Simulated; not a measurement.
CsSnBr3 (Pm-3m), computed twice by G0W0.

It takes space group Pm-3m (No. 221, cubic). Conventional cell: a = 5.796 Å, b = 5.796 Å, c = 5.796 Å, α = 90.00°, β = 90.00°, γ = 90.00°. Nearest to Cs lie 12 Br at 4.10 Å. Nearest to Sn lie 6 Br at 2.90 Å. Br has 2 Sn at 2.90 Å and 4 Cs at 4.10 Å nearest. Farther neighbours and most contacts between anions are not listed.

```
Cs Sn Br
1.0
     5.79560    0.00000    0.00000
     0.00000    5.79560    0.00000
     0.00000    0.00000    5.79560
Cs Sn Br
1 1 3
Direct
  0.00000 0.00000 0.00000
  0.50000 0.50000 0.50000
  0.50000 0.00000 0.50000
  0.50000 0.50000 0.00000
  0.00000 0.50000 0.50000
```

Geometry: measured lattice cell, ions relaxed with PBE; the structure entry is the Materials Project's. The runs that relaxed it are not among those shown. Spin-orbit coupling is left out unless a run names it. PAW set soft_2, made with PBE.

The first (start PBE, 4×4×4 mesh, 455 empty bands, screening to 102 eV, plasmon pole; 1 × NVIDIA H100 80GB HBM3 (shared by 6 runs) with 3 threads of AMD EPYC 7R13 (Zen 3), shared host) gave, on its mesh: starting gap 0.38 eV, G0W0 gap 0.80 eV, RPA ε∞ (mean) 45.45, 19 s.

Question: The second changes start from PBE to LDA and frequency model from plasmon pole to contour deformation. What does it give?

It gave: starting gap 0.31 eV, G0W0 gap 0.78 eV, RPA ε∞ (mean) 71.60, 16 s. The G0W0 gap moves by −0.02 eV, −0.06 eV from the start and +0.05 eV from the correction. Σc changes by −0.16 eV at the valence top and −0.18 eV at the conduction bottom, and Σx − Vxc between them by +0.07 eV.

Limits: not at the basis limit; mesh may overstate the screening; no spin-orbit coupling; coarse k mesh.

[Paths, hosts, dates, memory and timing lines, banners, echoed tables and standing remarks are left out of the program output.]

[Logs are printed without paths, hosts, clocks, repeated set-up lines and the standing remarks that a program may print on its own settings, such as how far it seeks lower states.]

[Runs of the session that timed out or met a known fault of the program may be left out.]

[Cells called generated may have been cut or substituted from an entry of the Crystallography Open Database or the Materials Project.]

[Hosts, paths, dates, database ids (printed as entryN), source tags and the programs' standing remarks are cut or masked in the printed files.]
